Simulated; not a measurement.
**Second-order optical response of AgI (Iodargyrite)**

Aim: the second-order susceptibility of AgI (Iodargyrite), which has no centre of inversion. The cell comes from an older database entry, whose edges can differ from later determinations, mostly by under a per cent.

Method: DFT, PBE, plane-wave PAW, default files, scalar-relativistic, independent-particle optical response without local fields.

Most raw output is cut from this account.

The database entry behind the starting cell is an old determination (1935), so it need not match the best structure at ambient conditions.

### Step 1. Set-up

It takes space group P6_3mc (No. 186, hexagonal). Conventional cell: a = 4.590 Å, b = 4.590 Å, c = 7.520 Å, α = 90.00°, β = 90.00°, γ = 120.00°. Nearest to I lie 4 Ag at 2.78 to 2.82 Å. Nearest to Ag lie 4 I at 2.78 to 2.82 Å. Farther neighbours and most contacts between anions are not listed.

### Step 2. Ground state and bands

The self-consistent density comes first; it also tells whether there is a gap, which decides the occupations and the need for a Drude term.

This step: DFT, PBE, plane-wave PAW, default files, scalar-relativistic, ground state.

input.yaml

```yaml
crystal:
  lattice:
    - [4.59, 0.0, 0.0]
    - [-2.295, 3.9750566034, 0.0]
    - [0.0, 0.0, 7.52]
  atoms:
    - { symbol: I, position: [0.3333333333, 0.6666666667, 0.5] }
    - { symbol: I, position: [0.6666666667, 0.3333333333, 0.0] }
    - { symbol: Ag, position: [0.3333333333, 0.6666666667, 0.13] }
    - { symbol: Ag, position: [0.6666666667, 0.3333333333, 0.63] }
kpoints:
  mp_grid: { grid: [6, 6, 3] }
  band_path:
    path:
      - [[0.0, 0.0, 0.0], [0.5, 0.0, 0.0], [0.33333333, 0.33333333, 0.0], [0.0, 0.0, 0.0], [0.0, 0.0, 0.5], [0.5, 0.0, 0.5], [0.33333333, 0.33333333, 0.5], [0.0, 0.0, 0.5]]
      - [[0.5, 0.0, 0.5], [0.5, 0.0, 0.0]]
      - [[0.33333333, 0.33333333, 0.0], [0.33333333, 0.33333333, 0.5]]
    npoints: 6
scf:
  occupations: { method: fermi_dirac, width: 0.05 }
  n_extra_bands: 8
hamiltonian:
  xc: pbe
  pseudopotentials: { kind: paw }
output:
  forces: true
  stress: true
  populations: true
  write_bands: true
  write_density: true
  write_potential: true
  elf: true
  volumetric_format: npy
```

The run is started by

```bash
> dft run input.yaml --threads 4 --pin off --max-ram 8192MiB --backend cpu --events-out ev --progress --plain --runs-dir out
```

The job ended after 4.8 s (4 threads of Intel Xeon Platinum 8488C (Sapphire Rapids), shared host; peak memory 0.63 GiB; 15 s of CPU time).

Numbers from this step:

```
free energy                  : -30207.9623 eV
Fermi energy                 : 7.488 eV
gap by band count            : 1.376 eV
electrons                    : 72
symmetry operations          : 12
pressure                     : 1.830 GPa
volume                       : 137.2 Å³
gap on the path              : 1.376 eV
least direct gap on the path : 1.376 eV
```

There is a gap, 1.38 eV on the path. The cell is left with a pressure of 1.8 GPa and forces up to 0.08 eV/Å, as it stands unrelaxed at this level.

### Step 3. Spectrum

The spectrum is a sum over vertical transitions between filled and empty bands at the fixed density, so many empty bands are needed.

This step: DFT, PBE, plane-wave PAW, default files, scalar-relativistic, independent-particle optical response without local fields.

input.yaml, the sections that differ from step 2:

```yaml
kpoints:
  mp_grid: { grid: [6, 6, 3] }
scf:
  occupations: { method: fixed }
output:
  optics:
    e_range: [0, 22]
    de: 0.05
    sigma: 0.15
    nscf_kmesh: { grid: [9, 9, 4] }
    bands: { spectra_wanted_up_to: 22 }
# crystal, hamiltonian: as in step 2
```

It took 86 s on 4 threads; peak memory 1.9 GiB; 5.7 min of CPU time.

Read-outs, printed or worked out from the files:

```
electronic dielectric constant ε∞, mean over x, y and z (by symmetry where fewer were run)                                                          : 5.654
absorption onset, first axis (α over 10⁴ cm⁻¹, or the direct gap if that lies higher)                                                               : 1.418 eV
main peak of Im epsilon, first axis                                                                                                                 : 6.071 eV
photocurrent from vertical transitions in a film 500 nm thick on a perfect mirror (two passes), AM1.5G, no front reflection, all carriers collected : 31.26 mA/cm²
least direct gap on the mesh                                                                                                                        : 1.376 eV
bands summed                                                                                                                                        : 107
spectra valid up to                                                                                                                                 : 31.96 eV
program's estimate of the k-sum error in Im epsilon                                                                                                 : 0.03 %
electrons in the f-sum                                                                                                                              : 45.80
```

The Im ε has structure finer than the step of the table below, so its rows give means over 1 eV, whole bins alone (the curve runs from 0 to 22 eV). Peaks (eV: height): E ∥ x or y 6.0: 9.19; E ∥ z 4.2: 6.40, 6.1: 9.40, 7.1: 8.21.

Im ε against photon energy; means over each step:

| photon energy (eV) | E ∥ x or y | E ∥ z |
| --- | --- | --- |
| 1 | 0.0694 | 0.0566 |
| 2 | 0.998 | 1.11 |
| 3 | 1.67 | 1.69 |
| 4 | 3.97 | 4.64 |
| 5 | 4.39 | 4.38 |
| 6 | 7.22 | 7.46 |
| 7 | 7.51 | 7.23 |
| 8 | 4.41 | 4.41 |
| 9 | 2.64 | 2.95 |
| 10 | 1.86 | 1.81 |
| 11 | 1.41 | 1.23 |
| 12 | 1.03 | 1.01 |
| 13 | 0.936 | 0.902 |
| 14 | 0.894 | 0.958 |
| 15 | 1.01 | 1.05 |
| 16 | 0.899 | 0.847 |
| 17 | 0.708 | 0.664 |
| 18 | 0.554 | 0.566 |
| 19 | 0.575 | 0.568 |
| 20 | 0.529 | 0.478 |
| 21 | 0.404 | 0.396 |

### Step 4. Second-order susceptibility

Perturbation theory gives the static χ(2) as a third derivative of the energy, with local fields and without empty bands; it vanishes with a centre of inversion.

This step: DFT, PBE, plane-wave PAW, default files, scalar-relativistic, static second-order response by perturbation theory.

input.yaml: that of step 3 with these lines changed.

```diff
@@ -17,8 +17,3 @@
   pseudopotentials: { kind: paw }
-output:
-  optics:
-    e_range: [0, 22]
-    de: 0.05
-    sigma: 0.15
-    nscf_kmesh: { grid: [9, 9, 4] }
-    bands: { spectra_wanted_up_to: 22 }
+dielectric:
+  raman: true
```

Run time: 7.5 min. Hardware: 4 threads; peak memory 2.6 GiB.

Read-outs, printed or worked out from the files:

```
largest chi(2) component at low energy : 5.832 pm/V
```

Static second-order susceptibility; symmetry ties some of these components together. Chi2, by row:

| component | χ(2) (pm/V) | d (pm/V) |
| --- | --- | --- |
| xxz | -5.83 | -2.92 |
| yyz | -5.83 | -2.92 |
| zzz | 4.74 | 2.37 |

### Step 5. Results

| Item | Value |
| --- | --- |
| gap on the path | 1.38 eV |
| least direct gap on the path | 1.38 eV |
| electronic dielectric constant ε∞, mean over x, y and z (by symmetry where fewer were run) (independent particles) | 5.65 |
| absorption onset, first axis (α over 10⁴ cm⁻¹, or the direct gap if that lies higher) | 1.42 eV |
| main peak of Im epsilon, first axis | 6.07 eV |
| photocurrent from vertical transitions in a film 500 nm thick on a perfect mirror (two passes), AM1.5G, no front reflection, all carriers collected | 31.3 mA/cm² |
| largest chi(2) component at low energy (second-order susceptibility) | 5.83 pm/V |

**Reading.** The largest component at low energy is 5.83 pm/V. In the base spectrum excitons and phonon-assisted transitions are missing, and so are local fields; PBE gaps are as a rule too small, which pulls the onset down and ε∞ up. In the base run ε includes the program's bounded estimate of what the bands above those summed add. Spin-orbit coupling is left out although heavy atoms are present.

[Logs are printed without paths, hosts, clocks, repeated set-up lines and the standing remarks that a program may print on its own settings, such as how far it seeks lower states.]

[Hosts, paths, dates, database ids (printed as entryN), source tags and the programs' standing remarks are cut or masked in the printed files.]
